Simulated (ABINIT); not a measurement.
# Quasiparticle gap of TiO2 (Pnma) in ABINIT, part 2 of 3

Wanted: ground state, empty states, screening and self-energy for TiO2 (Pnma).

ABINIT 10.8.3; LDA and many-body steps on it, plane waves. Known limits of the many-body steps: not at the basis limit; coarse k mesh.

So far. Step 2 (Ground state): The gap is indirect, with the least direct gap 0.20 eV higher.

### Step 3. Bands along the symmetry lines

Level of this step: DFT, LDA, plane waves, norm-conserving pseudopotentials (ABINIT).

Levels along a band path, at the cheap level, show where the edges lie and whether the meshes to come will hold them.

Contents of run.abi:

```
acell 3*1.0 Angstrom
rprim 
  5.986834770000 0.000000000000 0.000000000000
  0.000000000000 3.772993030000 0.000000000000
  0.000000000000 0.000000000000 9.073150710000
ntypat 2
znucl 22 8
natom 12
typat 1 1 1 1 2 2 2 2 2 2 2 2
xred 
  0.487873190000 0.250000000000 0.864147280000
  0.512126810000 0.750000000000 0.135852720000
  0.987873190000 0.250000000000 0.635852720000
  0.012126810000 0.750000000000 0.364147280000
  0.462318310000 0.750000000000 0.918317800000
  0.736100800000 0.250000000000 0.754532560000
  0.263899200000 0.750000000000 0.245467440000
  0.537681690000 0.250000000000 0.081682200000
  0.962318310000 0.750000000000 0.581682200000
  0.236100800000 0.250000000000 0.745467440000
  0.763899200000 0.750000000000 0.254532560000
  0.037681690000 0.250000000000 0.418317800000
pp_dirpath "pseudos"
pseudos "Ti.upf, O.upf"
ecut 38
iscf -2
irdden 1
kptopt 0
nkpt 40
kpt 
  0.00000000 0.00000000 0.00000000
  0.16666667 0.00000000 0.00000000
  0.33333333 0.00000000 0.00000000
  0.50000000 0.00000000 0.00000000
  0.50000000 0.16666667 0.00000000
  0.50000000 0.33333333 0.00000000
  0.50000000 0.50000000 0.00000000
  0.33333333 0.50000000 0.00000000
  0.16666667 0.50000000 0.00000000
  0.00000000 0.50000000 0.00000000
  0.00000000 0.33333333 0.00000000
  0.00000000 0.16666667 0.00000000
  0.00000000 0.00000000 0.00000000
  0.00000000 0.00000000 0.16666667
  0.00000000 0.00000000 0.33333333
  0.00000000 0.00000000 0.50000000
  0.16666667 0.00000000 0.50000000
  0.33333333 0.00000000 0.50000000
  0.50000000 0.00000000 0.50000000
  0.50000000 0.16666667 0.50000000
  0.50000000 0.33333333 0.50000000
  0.50000000 0.50000000 0.50000000
  0.33333333 0.50000000 0.50000000
  0.16666667 0.50000000 0.50000000
  0.00000000 0.50000000 0.50000000
  0.00000000 0.33333333 0.50000000
  0.00000000 0.16666667 0.50000000
  0.00000000 0.00000000 0.50000000
  0.50000000 0.00000000 0.00000000
  0.50000000 0.00000000 0.16666667
  0.50000000 0.00000000 0.33333333
  0.50000000 0.00000000 0.50000000
  0.00000000 0.50000000 0.00000000
  0.00000000 0.50000000 0.16666667
  0.00000000 0.50000000 0.33333333
  0.00000000 0.50000000 0.50000000
  0.50000000 0.50000000 0.00000000
  0.50000000 0.50000000 0.16666667
  0.50000000 0.50000000 0.33333333
  0.50000000 0.50000000 0.50000000
istwfk *1
nband 63
nbdbuf 10
tolwfr 1e-07
nstep 50
prtwf 0
prtvol 0
indata_prefix "in"
outdata_prefix "out"
tmpdata_prefix "tmp"
```

Launch:

```sh
> OMP_NUM_THREADS=1 mpirun -n 8 abinit run.abi > log
```

Numbers of over 12 decimals in the logs are rounded to 6 here.

What it wrote:

```text
.Version 10.8.3 of ABINIT. v10.8.2 released Aug 2026.

 Symmetries : space group Pn m a (# 62); Bravais oP (primitive ortho.)
[... echo of the input left out ...]
== DATASET  1 ==================================================================
-   mpi_nproc: 8, omp_nthreads: 1 (-1 if OMP is not activated)

--- !DatasetInfo
iteration_state: {dtset: 1, }
dimensions: {natom: 12, nkpt: 40, mband: 63, nsppol: 1, nspinor: 1, nspden: 1, mpw: 15544, }
cutoff_energies: {ecut:  38.0, pawecutdg:  -1.0, }
electrons: {nelect:   9.60000000E+01, charge:   0.00000000E+00, occopt:   1.00000000E+00, tsmear:   1.00000000E-02, }

 Real(R)+Recip(G) space primitive vectors, cartesian coordinates (Bohr,Bohr^-1):
 R(1)= 11.3134781  0.0000000  0.0000000  G(1)=  0.0883901  0.0000000  0.0000000
 R(2)=  0.0000000  7.1299235  0.0000000  G(2)=  0.0000000  0.1402540  0.0000000
 R(3)=  0.0000000  0.0000000 17.1457699  G(3)=  0.0000000  0.0000000  0.0583234
 Unit cell volume ucvol=  1.3830504E+03 bohr^3
 Angles (23,13,12)=  9.00000000E+01  9.00000000E+01  9.00000000E+01 degrees

 getcut: wavevector=  0.0000  0.0000  0.0000  ngfft=  64  40  96
         ecut(hartree)=     38.000   => boxcut(ratio)=   2.01770

--- Pseudopotential description ------------------------------------------------
- Ti Generated using ONCVPSP code by D. R. Hamann
- 22.00000  12.00000  180309                  znucl, zion, pspdat
12 -1012 2 -1 1568                            pspcod,pspxc,lmax,lloc,mmax
     nproj     2     2     2
  pspatm : epsatm=   14.84363209
         --- l  ekb(1:nproj) -->
             0   11.277028    1.250396
             1    1.832338   -0.094357
             2   -5.297893   -1.508002
 pspatm: atomic psp has been read  and splines computed

- O Generated using ONCVPSP code by D. R. Hamann
-  8.00000   6.00000  201201                  znucl, zion, pspdat
12 -1012 2 -1 926                             pspcod,pspxc,lmax,lloc,mmax
     nproj     2     2     1
  pspatm : epsatm=    6.27558587
         --- l  ekb(1:nproj) -->
[...]
2   -1.033686
 pspatm: atomic psp has been read  and splines computed

--------------------------------------------------------------------------------

================================================================================
 prteigrs : about to open file out_EIG
 Non-SCF case, kpt    1 (  0.00000  0.00000  0.00000), residuals and eigenvalues=
  7.55E-08  5.98E-08  9.55E-08  6.16E-08  7.70E-08  4.78E-08  5.00E-08  8.03E-08
  6.18E-08  5.72E-08  4.54E-08  4.59E-08  9.00E-08  3.48E-08  3.34E-08  5.78E-08
  5.29E-08  6.89E-08  6.56E-08  7.04E-08  8.54E-08  5.64E-08  7.43E-08  8.23E-08
[...]
2.81E-06  5.41E-06  1.05E-04  8.25E-07  3.06E-05  3.33E-05  4.50E-04
 -2.0352E+00 -2.0350E+00 -2.0343E+00 -2.0341E+00 -1.1810E+00 -1.1806E+00
 -1.1802E+00 -1.1788E+00 -1.1770E+00 -1.1758E+00 -1.1747E+00 -1.1744E+00
[...]
--- !ResultsGS
iteration_state: {dtset: 1, }
comment   : Summary of ground state results
lattice_vectors:
- [ 11.3134781,   0.0000000,   0.0000000, ]
- [  0.0000000,   7.1299235,   0.0000000, ]
- [  0.0000000,   0.0000000,  17.1457699, ]
lattice_lengths: [  11.31348,    7.12992,   17.14577, ]
lattice_angles: [ 90.000,  90.000,  90.000, ] # degrees, (23, 13, 12)
lattice_volume:   1.3830504E+03
convergence: {deltae:  0.000E+00, res2:  0.000E+00, residm:  9.994E-08, diffor:  0.000E+00, }
etotal    :  -3.70145669E+02
entropy   :   0.00000000E+00
fermie    :  -6.74142205E-03
cartesian_stress_tensor: null
pressure_GPa: null
xred      :
- [  4.8787E-01,   2.5000E-01,   8.6415E-01, Ti]
- [  5.1213E-01,   7.5000E-01,   1.3585E-01, Ti]
- [  9.8787E-01,   2.5000E-01,   6.3585E-01, Ti]
- [  1.2127E-02,   7.5000E-01,   3.6415E-01, Ti]
- [  4.6232E-01,   7.5000E-01,   9.1832E-01,  O]
- [  7.3610E-01,   2.5000E-01,   7.5453E-01,  O]
- [  2.6390E-01,   7.5000E-01,   2.4547E-01,  O]
[...]
- [  7.6390E-01,   7.5000E-01,   2.5453E-01,  O]
- [  3.7682E-02,   2.5000E-01,   4.1832E-01,  O]
cartesian_forces: null
force_length_stats: {min: null, max: null, mean: null, }

 Integrated electronic density in atomic spheres:
 ------------------------------------------------
 Atom  Sphere_radius  Integrated_density
[...]
================================================================================

 ----iterations are completed or convergence reached----

 Mean square residual over all n,k,spin=   62.825E-09; max=  99.939E-09
 reduced coordinates (array xred) for   12 atoms
[...]
0.763899200000      0.750000000000      0.254532560000
       0.037681690000      0.250000000000      0.418317800000

 cartesian coordinates (angstrom) at end:
    1      2.920816     0.943248     7.840539
    2      3.066019     2.829745     1.232612
    3      5.914234     0.943248     5.769188
[...]
11      4.573338     2.829745     2.309412
   12      0.225594     0.943248     3.795460
 length scales=  1.889726125908  1.889726125908  1.889726125908 bohr
              =  1.000000000000  1.000000000000  1.000000000000 angstroms
 prteigrs : about to open file out_EIG
 Eigenvalues (hartree) for nkpt=  40  k points:
 kpt#   1, nband= 63, wtk=  1.00000, kpt=  0.0000  0.0000  0.0000 (reduced coord)
[...]
kpt#   2, nband= 63, wtk=  1.00000, kpt=  0.1667  0.0000  0.0000 (reduced coord)
[...]
kpt#   3, nband= 63, wtk=  1.00000, kpt=  0.3333  0.0000  0.0000 (reduced coord)
[...]
kpt#  39, nband= 63, wtk=  1.00000, kpt=  0.5000  0.5000  0.3333 (reduced coord)
[...]
0.18602    0.18602    0.18603    0.18680    0.19341    0.19341    0.19341
 kpt#  40, nband= 63, wtk=  1.00000, kpt=  0.5000  0.5000  0.5000 (reduced coord)
[...]
-0.06264   -0.06264   -0.06264   -0.06264   -0.01492   -0.01492   -0.01492   -0.01492
   0.12703    0.12703    0.12703    0.12703    0.16689    0.16689    0.16689    0.16700
   0.18569    0.18569    0.18569    0.18592    0.19386    0.19386    0.19386

== END DATASET(S) ==============================================================
================================================================================

 -outvars: echo values of variables after computation  --------
            nband          63
             nkpt          40
          spgroup          62
 [... the other variables as echoed above ...]

 Calculation completed.
```

Run time: 2.9 min. Hardware: 8 MPI ranks of Arm Neoverse V2, shared host; peak memory 1.4 GiB.

This step gave:

```yaml
gap: 2.881 eV
k_of_the_valence_top: 0, 0.3333, 0
k_of_the_conduction_bottom: 0, 0, 0
least_direct_gap: 3.115 eV
```

The gap is 2.881 eV, −0.038 eV from the run before at this level.

Electronic bands along the path, in eV, zero at the top of the highest filled band:

```
    point  band 45  band 46  band 47  band 48  band 49  band 50  band 51  band 52
        Γ    -0.50    -0.50    -0.24    -0.23     2.88     2.99     3.52     3.76
        X    -0.58    -0.58    -0.41    -0.41     3.40     3.40     3.42     3.42
        S    -0.43    -0.43    -0.43    -0.43     3.66     3.66     3.66     3.66
        Y    -0.52    -0.52    -0.16    -0.16     3.43     3.43     3.45     3.45
        Γ    -0.50    -0.50    -0.24    -0.23     2.88     2.99     3.52     3.76
        Z    -0.62    -0.62    -0.22    -0.22     2.93     2.93     3.62     3.62
        U    -0.59    -0.59    -0.43    -0.43     3.33     3.33     3.51     3.51
        R    -0.26    -0.26    -0.26    -0.26     3.60     3.60     3.60     3.60
        T    -0.61    -0.61    -0.04    -0.04     3.14     3.14     3.75     3.75
        Z    -0.62    -0.62    -0.22    -0.22     2.93     2.93     3.62     3.62
jump to X    -0.58    -0.58    -0.41    -0.41     3.40     3.40     3.42     3.42
        U    -0.59    -0.59    -0.43    -0.43     3.33     3.33     3.51     3.51
jump to Y    -0.52    -0.52    -0.16    -0.16     3.43     3.43     3.45     3.45
        T    -0.61    -0.61    -0.04    -0.04     3.14     3.14     3.75     3.75
jump to S    -0.43    -0.43    -0.43    -0.43     3.66     3.66     3.66     3.66
        R    -0.26    -0.26    -0.26    -0.26     3.60     3.60     3.60     3.60
```

### Step 4. Empty states on the mesh, 2×4×1 mesh, 458 bands

The sums over transitions need many empty states on a uniform mesh; this step solves for them.

Contents of run.abi:

```
acell 3*1.0 Angstrom
rprim 
  5.986834770000 0.000000000000 0.000000000000
  0.000000000000 3.772993030000 0.000000000000
  0.000000000000 0.000000000000 9.073150710000
ntypat 2
znucl 22 8
natom 12
typat 1 1 1 1 2 2 2 2 2 2 2 2
xred 
  0.487873190000 0.250000000000 0.864147280000
  0.512126810000 0.750000000000 0.135852720000
  0.987873190000 0.250000000000 0.635852720000
  0.012126810000 0.750000000000 0.364147280000
  0.462318310000 0.750000000000 0.918317800000
  0.736100800000 0.250000000000 0.754532560000
  0.263899200000 0.750000000000 0.245467440000
  0.537681690000 0.250000000000 0.081682200000
  0.962318310000 0.750000000000 0.581682200000
  0.236100800000 0.250000000000 0.745467440000
  0.763899200000 0.750000000000 0.254532560000
  0.037681690000 0.250000000000 0.418317800000
pp_dirpath "pseudos"
pseudos "Ti.upf, O.upf"
ecut 38
ngkpt 2 4 1
nshiftk 1
shiftk 0 0 0
kptopt 1
chksymbreak 0
iscf -2
irdden 1
istwfk *1
nband 458
nbdbuf 40
tolwfr 1e-09
nstep 60
prtvol 0
indata_prefix "in"
outdata_prefix "out"
tmpdata_prefix "tmp"
```

Launch:

```sh
> OMP_NUM_THREADS=1 mpirun -n 6 abinit run.abi > log
```

What it wrote:

```text
.Version 10.8.3 of ABINIT. v10.8.2 released Aug 2026.

 Symmetries : space group Pn m a (# 62); Bravais oP (primitive ortho.)
[... echo of the input left out ...]
== DATASET  1 ==================================================================
-   mpi_nproc: 6, omp_nthreads: 1 (-1 if OMP is not activated)

--- !DatasetInfo
iteration_state: {dtset: 1, }
dimensions: {natom: 12, nkpt: 6, mband: 458, nsppol: 1, nspinor: 1, nspden: 1, mpw: 15496, }
cutoff_energies: {ecut:  38.0, pawecutdg:  -1.0, }
electrons: {nelect:   9.60000000E+01, charge:   0.00000000E+00, occopt:   1.00000000E+00, tsmear:   1.00000000E-02, }

 Real(R)+Recip(G) space primitive vectors, cartesian coordinates (Bohr,Bohr^-1):
 R(1)= 11.3134781  0.0000000  0.0000000  G(1)=  0.0883901  0.0000000  0.0000000
 R(2)=  0.0000000  7.1299235  0.0000000  G(2)=  0.0000000  0.1402540  0.0000000
 R(3)=  0.0000000  0.0000000 17.1457699  G(3)=  0.0000000  0.0000000  0.0583234
 Unit cell volume ucvol=  1.3830504E+03 bohr^3
 Angles (23,13,12)=  9.00000000E+01  9.00000000E+01  9.00000000E+01 degrees

 getcut: wavevector=  0.0000  0.0000  0.0000  ngfft=  64  40  96
         ecut(hartree)=     38.000   => boxcut(ratio)=   2.01770

--- Pseudopotential description ------------------------------------------------
- Ti Generated using ONCVPSP code by D. R. Hamann
- 22.00000  12.00000  180309                  znucl, zion, pspdat
12 -1012 2 -1 1568                            pspcod,pspxc,lmax,lloc,mmax
     nproj     2     2     2
  pspatm : epsatm=   14.84363209
         --- l  ekb(1:nproj) -->
             0   11.277028    1.250396
             1    1.832338   -0.094357
             2   -5.297893   -1.508002
 pspatm: atomic psp has been read  and splines computed

- O Generated using ONCVPSP code by D. R. Hamann
-  8.00000   6.00000  201201                  znucl, zion, pspdat
12 -1012 2 -1 926                             pspcod,pspxc,lmax,lloc,mmax
     nproj     2     2     1
  pspatm : epsatm=    6.27558587
         --- l  ekb(1:nproj) -->
[...]
2   -1.033686
 pspatm: atomic psp has been read  and splines computed

--------------------------------------------------------------------------------

================================================================================
 prteigrs : about to open file out_EIG
 Non-SCF case, kpt    1 (  0.00000  0.00000  0.00000), residuals and eigenvalues=
  2.00E-10  2.14E-10  2.18E-10  1.84E-10  2.51E-10  2.32E-10  2.40E-10  2.82E-10
  2.71E-10  2.19E-10  2.41E-10  2.70E-10  2.36E-10  1.94E-10  2.72E-10  2.13E-10
  2.22E-10  2.33E-10  2.62E-10  3.03E-10  3.53E-10  3.35E-10  3.95E-10  4.09E-10
[...]
1.29E-03  1.30E-03
 -2.0352E+00 -2.0350E+00 -2.0343E+00 -2.0341E+00 -1.1810E+00 -1.1806E+00
 -1.1802E+00 -1.1788E+00 -1.1770E+00 -1.1758E+00 -1.1747E+00 -1.1744E+00
 -1.1737E+00 -1.1722E+00 -1.1717E+00 -1.1715E+00 -6.1345E-01 -6.0657E-01
[...]
3.1449E+00  3.1567E+00  3.1668E+00  3.1747E+00  3.1776E+00  3.1791E+00
  3.1854E+00  3.1940E+00  3.1963E+00  3.2016E+00  3.2167E+00  3.2191E+00
  3.2330E+00  3.2525E+00
 prteigrs : prtvol=0 or 1, do not print more k-points.

--- !ResultsGS
iteration_state: {dtset: 1, }
comment   : Summary of ground state results
lattice_vectors:
- [ 11.3134781,   0.0000000,   0.0000000, ]
- [  0.0000000,   7.1299235,   0.0000000, ]
- [  0.0000000,   0.0000000,  17.1457699, ]
lattice_lengths: [  11.31348,    7.12992,   17.14577, ]
lattice_angles: [ 90.000,  90.000,  90.000, ] # degrees, (23, 13, 12)
lattice_volume:   1.3830504E+03
convergence: {deltae:  0.000E+00, res2:  0.000E+00, residm:  9.981E-10, diffor:  0.000E+00, }
etotal    :  -3.70145669E+02
entropy   :   0.00000000E+00
fermie    :  -6.74142205E-03
cartesian_stress_tensor: null
pressure_GPa: null
xred      :
- [  4.8787E-01,   2.5000E-01,   8.6415E-01, Ti]
- [  5.1213E-01,   7.5000E-01,   1.3585E-01, Ti]
- [  9.8787E-01,   2.5000E-01,   6.3585E-01, Ti]
- [  1.2127E-02,   7.5000E-01,   3.6415E-01, Ti]
- [  4.6232E-01,   7.5000E-01,   9.1832E-01,  O]
- [  7.3610E-01,   2.5000E-01,   7.5453E-01,  O]
- [  2.6390E-01,   7.5000E-01,   2.4547E-01,  O]
[...]
- [  7.6390E-01,   7.5000E-01,   2.5453E-01,  O]
- [  3.7682E-02,   2.5000E-01,   4.1832E-01,  O]
cartesian_forces: null
force_length_stats: {min: null, max: null, mean: null, }

 Integrated electronic density in atomic spheres:
 ------------------------------------------------
 Atom  Sphere_radius  Integrated_density
[...]
================================================================================

 ----iterations are completed or convergence reached----

 Mean square residual over all n,k,spin=   39.787E-11; max=  99.809E-11
 reduced coordinates (array xred) for   12 atoms
[...]
0.763899200000      0.750000000000      0.254532560000
       0.037681690000      0.250000000000      0.418317800000

 cartesian coordinates (angstrom) at end:
    1      2.920816     0.943248     7.840539
    2      3.066019     2.829745     1.232612
    3      5.914234     0.943248     5.769188
[...]
11      4.573338     2.829745     2.309412
   12      0.225594     0.943248     3.795460
 length scales=  1.889726125908  1.889726125908  1.889726125908 bohr
              =  1.000000000000  1.000000000000  1.000000000000 angstroms
 prteigrs : about to open file out_EIG
 Eigenvalues (hartree) for nkpt=   6  k points:
 kpt#   1, nband=458, wtk=  0.12500, kpt=  0.0000  0.0000  0.0000 (reduced coord)
[...]
3.10941    3.12854    3.13180    3.13530    3.14491    3.15666    3.16682    3.17473
   3.17756    3.17907    3.18542    3.19399    3.19629    3.20159    3.21671    3.21906
   3.23300    3.25250
 prteigrs : prtvol=0 or 1, do not print more k-points.

== END DATASET(S) ==============================================================
================================================================================

 -outvars: echo values of variables after computation  --------
            nband         458
             nkpt           6
          spgroup          62
 [... the other variables as echoed above ...]

 Calculation completed.
```

Elapsed: 7.1 min, on 6 MPI ranks; peak memory 1.4 GiB; 42 min of CPU time.

This step gave:

```yaml
gap: 2.920 eV
k_of_the_valence_top: 0, 0.25, 0
k_of_the_conduction_bottom: 0, 0, 0
least_direct_gap: 3.115 eV
k_points_computed: 6
lowest_point_of_the_top_converged_band_above_the_valence_top: 80.8292 eV
```

On this mesh the gap is 2.920 eV.

(Part 2 of 3 ends here.)

[Paths, hosts, dates, memory and timing lines, banners, echoed tables and standing remarks are left out of the program output.]

[Logs are printed without paths, hosts, clocks, repeated set-up lines and the standing remarks that a program may print on its own settings, such as how far it seeks lower states.]

[Runs of the session that timed out or met a known fault of the program may be left out.]

[Hosts, paths, dates, database ids (printed as entryN), source tags and the programs' standing remarks are cut or masked in the printed files.]

[G0W0 gaps are taken among the corrected bands and points alone; a level outside them can change the order at an edge.]

[Where the unnamed code stands beside ABINIT at settings called matched, ABINIT's density can come from a denser mesh and the files from another edition; pairs whose starting gaps differed by over 0.03 eV were left out, so agreement reads better than it is.]
